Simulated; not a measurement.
An input for the program (In2Te5 (layers cut from the bulk crystal)):

```yaml
crystal:
  lattice:
    - [4.228487683, -0.0116396108, 0.0]
    - [2.0885094771, 8.0144874126, 0.0]
    - [0.0, 0.0, 31.5]
  atoms:
    - { symbol: Te, position: [0.7840247173, 0.4488648215, 0.4339600375] }
    - { symbol: Te, position: [0.0182698143, 0.9879904907, 0.4453697112] }
    - { symbol: In, position: [0.6253592229, 0.7675202704, 0.4641463237] }
    - { symbol: Te, position: [0.31490829, 0.3883867409, 0.4999985192] }
    - { symbol: In, position: [0.0046794644, 0.0093588637, 0.535814166] }
    - { symbol: Te, position: [0.6116453762, 0.7889277517, 0.5545930285] }
    - { symbol: Te, position: [0.8456464348, 0.3279362512, 0.5660399625] }
  periodic: [true, true, false]
kpoints:
  mp_grid: { grid: [8, 4, 1] }
hamiltonian:
  xc: pbesol
  pseudopotentials: { kind: paw, paw: { folder: soft_1 }, xc_functional: pbe }
scf:
  occupations: { method: fixed }
  n_extra_bands: 6
output:
  eigenvalues: true
  forces: true
  stress: true
  band_densities: [{ e_range: [-0.08, 0] }, { e_range: [1.02, 1.15] }]
  volumetric_format: npy
```

```sh
dft run input.yaml --threads 8 --pin off --max-ram 17510MiB --backend cpu --events-out ev --progress --plain --runs-dir out
```

Q: How long will it take on 8 threads of Arm Neoverse V1, shared host, and how much memory?

It took 44 s; on shared hardware allow 22 s to 87 s. Peak host memory was 3.3 GiB. The sizes that set the cost: 20775 plane waves a state, 18 irreducible k points and 10 SCF cycles.

[Paths, hosts, dates, memory and timing lines, banners, echoed tables and standing remarks are left out of the program output.]

[Logs are printed without paths, hosts, clocks, repeated set-up lines and the standing remarks that a program may print on its own settings, such as how far it seeks lower states.]

[Runs of the session that timed out or met a known fault of the program may be left out.]

[Cells called generated may have been cut or substituted from an entry of the Crystallography Open Database or the Materials Project.]

[Hosts, paths, dates, database ids (printed as entryN), source tags and the programs' standing remarks are cut or masked in the printed files.]
